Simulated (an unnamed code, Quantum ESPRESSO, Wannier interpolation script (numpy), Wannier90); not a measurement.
**Tl: spin Hall conductivity from Wannier functions**

Wanted: a Wannier model of Tl with spin–orbit coupling and its spin Hall conductivity.

Main program and level: unnamed code; PBEsol, plane waves, spinors with spin–orbit coupling; Wannier interpolation.

## 1. Starting point

Symmetry: Im-3m, No. 229, cubic system. The conventional cell has a = 3.912 Å, b = 3.912 Å, c = 3.912 Å, α = 90.00°, β = 90.00°, γ = 90.00°. Nearest to Tl lie 8 Tl at 3.39 Å.

The cell is taken from the Materials Project. This is not the structure that the element takes at ambient conditions.

## 2. The state with spin–orbit coupling

A spin Hall current needs spin–orbit coupling here, so the states are spinors from the start. The run fixes the density and the energy scale for the windows of the Wannier step. A path through the zone is solved too, as a test for the model.

Input file input.yaml:

```yaml
crystal:
  lattice:
    - [-1.9559951735, 1.9559951735, 1.9559951735]
    - [1.9559951735, -1.9559951735, 1.9559951735]
    - [1.9559951735, 1.9559951735, -1.9559951735]
  atoms:
    - { symbol: Tl, position: [0.0, 0.0, 0.0] }
kpoints:
  mp_grid: { grid: [8, 8, 8] }
  band_path:
    path:
      - [0.0, 0.0, 0.0]
      - [0.5, -0.5, 0.5]
      - [0.0, 0.0, 0.5]
      - [0.0, 0.0, 0.0]
      - [0.25, 0.25, 0.25]
      - [0.5, -0.5, 0.5]
    npoints: 15
scf:
  occupations: { method: fermi_dirac, width: 0.05 }
  n_extra_bands: 7
  max_iter: 120
hamiltonian:
  xc: pbesol
magnetization:
  noncollinear: true
  spin_orbit: true
output:
  write_bands: true
  eigenvalues: true
checkpoint:
  write: ck
```

Command:

```
dft run input.yaml --threads 2 --pin off --max-ram 6144MiB --backend cpu --events-out ev --progress --plain --runs-dir out
```

Numbers of over 12 decimals in the logs are rounded to 6 here.

Output:

```text
scf.n_extra_bands = 7 over 13 filled bands (N_el = 13.0): the run solves 20 bands
Engine: dft, aarch64-unknown-linux-gnu
Pseudopotentials: kind: paw_fr
Pseudopotential: Tl, paw_fr, valence charge 13, recommended cutoff 420 eV (normal), Tl.paw#standard-fr
Functional definition: PBEsol
  exchange = pbesol_x
  correlation = pbesol_c
non-collinear run that drives no moment, with spin-orbit: no starting moment large enough to seed its density (crystal.atoms[].spin), no starting occupations that ask for one, no magnetisation constraint and no magnetic field, so the semilocal B_xc is pinned to zero
Crystal: 1 atoms, lattice volume = 29.934 Å³
Basis set: ecut = 420 eV, 603 PW (Γ)
Bands: 20, of which v1, the nominal top of the filled ones, is band 13 counted from 1 (12 counted from 0)
Symmetry: 48 space group operations + 48 with time reversal
Magnetic group: BNS 229.141 (UNI 1643), of the structure as read, at distance tolerance 3.1e-5 Å
k-points: 29 of 512
Projection manifold: j_resolved (fully-relativistic pseudo-atomic orbitals)
Non-local potential: Tl, projectors of the file, l = 0: 2, l = 1: 4, l = 2: 4, l = 3: 2
PAW form: soft (Blöchl's): semilocal exchange-correlation on the pseudo side does not see the compensation charge
PAW frozen core: Tl, regenerated for the run's functional, and the local potential with it (the file was generated under x = pbe(κ = 0.804, μ = 0.219515), c = pbe(β = 0.066725))
PAW one-centre angular grid: Tl, 590 points (default); XC on 64 Gauss nodes
Initial density: superposition of atomic densities (chi_scale 0.1, normalization cell)
Initial wavefunctions: pseudopotential atomic-orbital guess
Functional: x = pbesol(κ = 0.804, μ = 0.123457), c = pbesol(β = 0.046)
SCF iter   1: F=—  HF=-11330.667955 eV  |F-HF|=—  |Δ(HF+E_count)|=         —  Δρ=1.31e-2  dr2=7.46e-2  dr2_m=0.00e0 (ungated)  ethr=3.10e-3  |M|=0.00e0 ∫|m|=0.00e0 μB  |m|>n=0.0e0 m-floor=0.0e0 τ_xc=0.0e0  β_m=0.30  ⟨swp⟩=10.4  Hψ=1882  notcnv=0
preconditioner: auto → Kerker (q_TF=auto, 2.374 Å⁻¹)  [metal: Δε(μ)=0.108 eV  Ē_g=15.569 eV  σ=0.050 eV  W_gap=0.43  n_scr=12 (ndim 8)  ℏωp=24.5 eV  f_vac=0.000  D(μ)=1.57/eV (n_scr^D=12)]
spin=Noncollinear: Kerker preconditioning applied to the charge; magnetization (m_x, m_y, m_z) channels mix plain (no charge-response kernel on spin).
SCF iter   2: F=—  HF=-11330.649990 eV  |F-HF|=—  |Δ(HF+E_count)|=   1.80e-2  Δρ=9.15e-3  dr2=3.70e-2  dr2_m=0.00e0 (ungated)  ethr=5.74e-4  |M|=0.00e0 ∫|m|=0.00e0 μB  |m|>n=0.0e0 m-floor=0.0e0 τ_xc=0.0e0  β_m=0.62  ⟨swp⟩=1.2  Hψ=414  notcnv=0
SCF iter   3: F=—  HF=-11330.636511 eV  |F-HF|=—  |Δ(HF+E_count)|=   1.35e-2  Δρ=2.39e-3  dr2=1.31e-3  dr2_m=0.00e0 (ungated)  ethr=2.85e-4  |M|=0.00e0 ∫|m|=0.00e0 μB  |m|>n=0.0e0 m-floor=0.0e0 τ_xc=0.0e0  β_m=0.81  ⟨swp⟩=2.0  Hψ=527  notcnv=0  defer=46
SCF iter   4: F=—  HF=-11330.636458 eV  |F-HF|=—  |Δ(HF+E_count)|=   5.31e-5  Δρ=3.06e-4  dr2=3.06e-5  dr2_m=0.00e0 (ungated)  ethr=1.01e-5  |M|=0.00e0 ∫|m|=0.00e0 μB  |m|>n=0.0e0 m-floor=0.0e0 τ_xc=0.0e0  β_m=0.90  ⟨swp⟩=1.8  Hψ=495  notcnv=0  defer=54
SCF iter   5: F=—  HF=-11330.636473 eV  |F-HF|=—  |Δ(HF+E_count)|=   1.48e-5  Δρ=1.00e-4  dr2=2.29e-6  dr2_m=0.00e0 (ungated)  ethr=2.35e-7  |M|=0.00e0 ∫|m|=0.00e0 μB  |m|>n=0.0e0 m-floor=0.0e0 τ_xc=0.0e0  β_m=0.95  ⟨swp⟩=2.3  Hψ=334  notcnv=0  defer=54
SCF iter   6: F=-11330.636475 eV  HF=-11330.636475 eV  |F-HF|=5.11e-8  |Δ(HF+E_count)|=   1.73e-6  Δρ=1.44e-5  dr2=5.55e-8  dr2_m=0.00e0 (ungated)  ethr=7.69e-10  |M|=0.00e0 ∫|m|=0.00e0 μB  |m|>n=0.0e0 m-floor=0.0e0 τ_xc=0.0e0  ⟨swp⟩=5.0  Hψ=1015  notcnv=0
SCF 1 converged in 6 iterations: F = -11330.636475 eV  dr2 = 5.55e-8
  greatest PAW one-centre occupation: 0.961 electrons in one spin orbital (limit 2), on the Tl atom at site 0 (counted from 0), in its partial waves of l = 2
NSCF: frozen V_eff on 76 k-points
SCF converged after 6 iterations
Magnetization: |M| = 0.0000 μB,  M = (+0.0000, +0.0000, +0.0000) μB
Absolute magnetization: 0.0000 μB (∫|m|)
  site 0: m = (+0.0000, +0.0000, +0.0000) μB, |m| = 0.0000 μB  (R = 1.40 Å)
Free energy (F): -11330.636475 eV
Harris-Foulkes:  -11330.636475 eV  (|F-HF|=5.11e-8)
Internal energy: -11330.624978 eV  (E = F + TS)
E sigma→0 (E₀):  -11330.630726 eV
Entropy (-TS):   -0.011497 eV (-11.497 meV/atom)
Fermi energy:    9.403172 eV
--- Per-component energies (eV) ---
  E_band       = -1.265455
  E_kinetic    = 333.603280
  E_local      = -900.414115  (includes V_loc(G=0)·N_el)
  E_nonlocal   = 318.350194
  E_hartree    = 331.289692
  E_xc         = -228.600713
  E_vxc        = -142.219947  (∫ρ·V_xc dr)
  E_paw        = -10052.971104  (= ΣΔE_a)
  E_vpaw       = -273.164857  (= ΣTr[D̂ρ^β])
  E_aug_tail   = 0.000033  (compensation charges beyond the density's cutoff)
  E_ewald      = -1131.932814
  E_core_change = 0.050569  (= ΣΔE_core)
  E_smearing   = -0.011497  (= −TS)
  E_closure    = 0.000000  (closes the sum)
  Σ components = -11330.636475   (vs F -11330.636475, Δ=0.00e0)
--- Band table (eV; the first three rows and the last of 29) ---
  k-point 0: bands = [... 9 lower, -0.7990, -0.1427, -0.1427, 17.5140, 17.5140, 20.9030, 20.9030, 20.9030, ... 3 higher]
  k-point 1: bands = [... 9 lower, -0.7725, 0.2018, 0.2018, 16.1463, 16.1463, 18.6199, 18.6199, 19.8507, ... 3 higher]
  k-point 2: bands = [... 9 lower, -0.6935, 1.2632, 1.2632, 12.6636, 12.6636, 16.5950, 16.5950, 18.2289, ... 3 higher]
  k-point 28: bands = [... 9 lower, -0.4226, 7.8063, 7.8063, 9.7854, 9.7854, 11.4897, 11.4897, 11.4897, ... 3 higher]
```

The job ended after 3.6 s (2 threads of Arm Neoverse V1, shared host; peak memory 0.33 GiB).

This step gave:

- Fermi energy: 9.403 eV

The run, held to time reversal, converged; its Fermi energy lies at 9.40 eV on this program's zero.

## 3. Wannier functions

Hall sums need up to millions of k-points, far too many to solve directly. Wannier functions carry the Hamiltonian from a coarse mesh to any point. States in the frozen window are kept exactly on the mesh, and the wide outer window gives the s and p orbitals states to project on.

Trial orbitals: Tl 6s, Tl 6p and Tl 5d (18 spinor functions). The windows are counted from the Fermi energy of the run before: outer to 16.5 eV above it, frozen to 0.9 eV.

input.yaml, the sections that differ from step 2:

```yaml
kpoints:
  mp_grid: { grid: [8, 8, 8] }
checkpoint:
  read: ck
output:
  wannier:
    kmesh: [5, 5, 5]
    projections:
      - { species: Tl, l: s, shell: 6 }
      - { species: Tl, l: p, shell: 6 }
      - { species: Tl, l: d, shell: 5 }
    seedname: w
    disentanglement: { window: [-4.09, 25.9], frozen_window: [-4.09, 10.3] }
# crystal, scf, hamiltonian, magnetization: as in step 2
```

Output:

```text
[...]
Crystal: 1 atoms, lattice volume = 29.934 Å³
Basis set: ecut = 420 eV, 603 PW (Γ)
Bands: 20, of which v1, the nominal top of the filled ones, is band 13 counted from 1 (12 counted from 0)
Symmetry: 48 space group operations + 48 with time reversal
[...]
k-points: 29 of 512
Projection manifold: j_resolved (fully-relativistic pseudo-atomic orbitals)
[...]
Stability of the state it starts from, as read at its close in the noncollinear treatment: not read negative (Ritz values of 1 − χ₀K, real part plus size of imaginary part, from 0.96 to 1.8, by its mixing steps under the symmetry group of the SCF that read it)
[...]
iter 1 solved again at ethr=1.06e-6 eV; its pass at ethr=3.10e-3 eV (dr2=1.38e-4 eV) is discarded
SCF iter   1: F=—  HF=-11330.636477 eV  |F-HF|=—  |Δ(HF+E_count)|=         —  Δρ=1.44e-5  dr2=5.47e-8  dr2_m=0.00e0 (ungated)  ethr=1.06e-6  |M|=0.00e0 ∫|m|=0.00e0 μB  |m|>n=0.0e0 m-floor=0.0e0 τ_xc=0.0e0  β_m=0.30  ⟨swp⟩=2.1  Hψ=2493  notcnv=0
eigensolver tolerance schedule: the retry pair's looser diagonalisation over-reported the residual by 2519.08 of it (diagonalisation noise at 6.22 of the residual, at the tolerance the schedule requests for it); recorded, not acted on — ethr = c·dr2/N_el stays at c = 1.0e-1
[...]
SCF iter   2: F=—  HF=-11330.636475 eV  |F-HF|=—  |Δ(HF+E_count)|=   2.09e-6  Δρ=1.19e-5  dr2=3.76e-8  dr2_m=0.00e0 (ungated)  ethr=4.21e-10  |M|=0.00e0 ∫|m|=0.00e0 μB  |m|>n=0.0e0 m-floor=0.0e0 τ_xc=0.0e0  β_m=0.65  ⟨swp⟩=5.0  Hψ=1024  notcnv=0
SCF iter   3: F=-11330.636475 eV  HF=-11330.636475 eV  |F-HF|=4.37e-10  |Δ(HF+E_count)|=   3.24e-8  Δρ=1.55e-6  dr2=6.96e-10  dr2_m=0.00e0 (ungated)  ethr=2.89e-10  |M|=0.00e0 ∫|m|=0.00e0 μB  |m|>n=0.0e0 m-floor=0.0e0 τ_xc=0.0e0  ⟨swp⟩=1.0  Hψ=746  notcnv=0
SCF 1 converged in 3 iterations: F = -11330.636475 eV  dr2 = 6.96e-10
[...]
NSCF: frozen V_eff on 12 k-points
the Wannier pass solved 12 of the 125 points of its mesh, and has the states at the others by symmetry: states obtained by the crystal's operations at points that were solved too leave a residual of 1.16e-13 eV (read by the count's bands and the next), within 5.56e-6 eV
[...]
SCF converged after 3 iterations
Magnetization: |M| = 0.0000 μB,  M = (+0.0000, +0.0000, +0.0000) μB
Absolute magnetization: 0.0000 μB (∫|m|)
  site 0: m = (+0.0000, +0.0000, +0.0000) μB, |m| = 0.0000 μB  (R = 1.40 Å)
Free energy (F): -11330.636475 eV
[...]
Internal energy: -11330.624977 eV  (E = F + TS)
E sigma→0 (E₀):  -11330.630726 eV
Entropy (-TS):   -0.011497 eV (-11.497 meV/atom)
Fermi energy:    9.403140 eV
[...]
--- Band table (eV; the first three rows and the last of 29) ---
  k-point 0: bands = [... 9 lower, -0.7992, -0.1426, -0.1426, 17.5139, 17.5139, 20.9030, 20.9030, 20.9030, ... 3 higher]
  k-point 1: bands = [... 9 lower, -0.7727, 0.2018, 0.2018, 16.1463, 16.1463, 18.6198, 18.6198, 19.8507, ... 3 higher]
  k-point 2: bands = [... 9 lower, -0.6937, 1.2632, 1.2632, 12.6635, 12.6635, 16.5950, 16.5950, 18.2289, ... 3 higher]
  k-point 28: bands = [... 9 lower, -0.4228, 7.8063, 7.8063, 9.7854, 9.7854, 11.4897, 11.4897, 11.4897, ... 3 higher]
```

The job ended after 5 s (2 threads; peak memory 0.38 GiB).

The run wrote the overlaps, projections and energies for the next step.

## 4. Interpolation on dense meshes

The spin Berry curvature peaks sharply where spin–orbit coupling splits states near the Fermi energy, so the sum is repeated on finer meshes, and a temperature smooths the occupation step.

A script picks the subspace from the projections, lowers the spread by a short descent, and takes spin and orbital operators from the orthonormalised projections. Pairs of states closer than 0.02 eV are damped in the spin and orbital sums (the key broadening serves the optics alone). Meshes are rounded to multiples of the Wannier mesh, and the results are averaged over the point group, which imposes its zeros and equalities. The tops of the windows are set anew from the energies on the Wannier mesh. 

Input file berry.in:

```
seed = w
model = projections
fermi_energy = 9.40317
temperature = 300
threads = 2
electrons = 13
meshes = 35 35 35  75 75 75  115 115 115
reduce_mesh = true
outer_window = -4.09 25.70
frozen_window = -4.09 11.98
subspace_iterations = 15
spread_steps = 150
start = atomic
broadening = 0.1
bands_file = bands.tsv
path = 0 0 0  0.5 -0.5 0.5  -0 0 0.5  0 0 0  0.25 0.25 0.25  0.5 -0.5 0.5
check_window = 1.5
```

Command:

```
python berry.py berry.in
```

Output:

```text
Wannier interpolation of Berry-phase quantities

 bands 36, functions 18, k-points 125 (5 5 5), neighbours 12
 states in the outer window: 18 to 34; frozen: 12 to 16
 subspace: Omega_I = 16.8656 A^2 after 15 iterations; least singular value of the projections 3.46e-01; spread descent 12 steps; share on the trial orbitals 0.9966
 total spread 25.4033 A^2
   n      centre (A)                     spread (A^2)
   1    0.0000    0.0000    0.0000     1.7049
   2    0.0000    0.0000    0.0000     1.7049
   3    0.0000    0.0000    0.0000     2.6240
   4    0.0000    0.0000    0.0000     2.6240
   5    0.0000    0.0000    0.0000     2.6241
   6    0.0000    0.0000    0.0000     2.6241
[...]
sums are averaged over 96 operations of the point group (48 with time reversal)
 Fermi level of the model for 13 electrons at 300 K: 9.3893 eV (-14 meV from the typed one)

 bands on the path within 1.5 eV of the Fermi level: miss against the run's own, r.m.s. 229.6 meV, largest 569 meV (218 levels)
 model ready after 4 s

 anomalous Hall conductivity at the Fermi level (S/cm)
   mesh            T = 0: yz          zx          xy    |  T: yz          zx          xy       seconds   points summed
   35   35   35          0.0         0.0         0.0  |         0.0         0.0         0.0      11.3     42875
   75   75   75          0.0         0.0         0.0  |         0.0         0.0         0.0       4.1     15000
  115  115  115          0.0         0.0         0.0  |         0.0         0.0         0.0      12.0     45500
 mesh 35 35 35: spin Hall z:xy x:yz y:zx    -343.9    -343.9    -343.9; orbital    1108.6    1108.6    1108.6; Nernst   0.000   0.000   0.000
 mesh 75 75 75: spin Hall z:xy x:yz y:zx    -342.6    -342.6    -342.6; orbital    1108.5    1108.5    1108.5; Nernst   0.000   0.000   0.000
 mesh 115 115 115: spin Hall z:xy x:yz y:zx    -342.9    -342.9    -342.9; orbital    1108.5    1108.5    1108.5; Nernst   0.000   0.000   0.000
 largest part removed by the averaging on the shifted mesh 35 35 35 (noise of model and mesh): ahc 0, shc 2, ohc 2

 at the Fermi level, T = 300 K: states below 13.000, density of states 0.495 /eV a cell
[...]
plasma energies xx yy zz (eV):    8.181    8.181    8.181
[...]
spin Hall conductivity ((hbar/e) S/cm); rows current, columns field
   x         0.0        0.0        0.0
             0.0        0.0     -342.9
             0.0      342.9        0.0
   y         0.0        0.0      342.9
             0.0        0.0        0.0
          -342.9        0.0        0.0
   z         0.0     -342.9        0.0
           342.9        0.0        0.0
             0.0        0.0        0.0
 orbital (atom-centred) Hall conductivity ((hbar/e) S/cm); rows current, columns field
   x         0.0        0.0        0.0
             0.0        0.0     1108.5
             0.0    -1108.5        0.0
   y         0.0        0.0    -1108.5
             0.0        0.0        0.0
          1108.5        0.0        0.0
   z         0.0     1108.5        0.0
         -1108.5        0.0        0.0
             0.0        0.0        0.0
[...]
done after 32 s
```

Wall time 32 s (2 threads); peak memory 0.2 GiB.

The model misses the run's bands near the Fermi energy by more than 50 meV r.m.s. or 400 meV, so its sums are not taken as properties.

Read from the output:

```
least singular value of the projections            : 0.3463
miss along the path near the Fermi energy, r.m.s.  : 0.2296 eV
miss along the path near the Fermi energy, largest : 0.5691 eV
```

## 5. A variant

This run tests a mistake that is easy to make.

Input file berry.in:

```
seed = w
model = projections
fermi_energy = 9.40317
temperature = 300
threads = 2
meshes = 35 35 35  75 75 75
reduce_mesh = true
outer_window = -4.09 25.70
subspace_iterations = 15
spread_steps = 150
start = atomic
broadening = 0.1
use_projections = 1 3
frozen_window = -4.09 8.40
bands_file = bands.tsv
path = 0 0 0  0.5 -0.5 0.5  -0 0 0.5  0 0 0  0.25 0.25 0.25  0.5 -0.5 0.5
check_window = 1.5
```

Command:

```
python berry.py berry.in
```

Output:

```text
Wannier interpolation of Berry-phase quantities

 bands 36, functions 12, k-points 125 (5 5 5), neighbours 12
 states in the outer window: 18 to 34; frozen: 12 to 14
 Error: more frozen states than functions at some k-point
```

Wall time 1.1 s (2 threads); peak memory 0.2 GiB.

The run ended with an error.

The program's message: “Error: more frozen states than functions at some k-point”

The change that led to it: use_projections = "1 3" and frozen_window = "-4.09 8.40".

Without p functions the model has too few functions for the states around the Fermi energy. The p orbitals have to be projected too.

(Part 1 of 2 ends here.)

[Logs and program files are shortened in this print: banners, set-up blocks, solver, clock and traceback lines can be left out without a mark of their own.]

[Logs are printed without paths, hosts, clocks, repeated set-up lines and the standing remarks that a program may print on its own settings, such as how far it seeks lower states.]

[Hosts, paths, dates, database ids (printed as entryN), source tags and the programs' standing remarks are cut or masked in the printed files.]

[Where a cell is said to come from a database of computed structures, the database is the Materials Project.]

[Lattice constants of own cells that a recipe calls measured were typed without a cited source.]

[This study's Quantum ESPRESSO runs used version 7.5.]
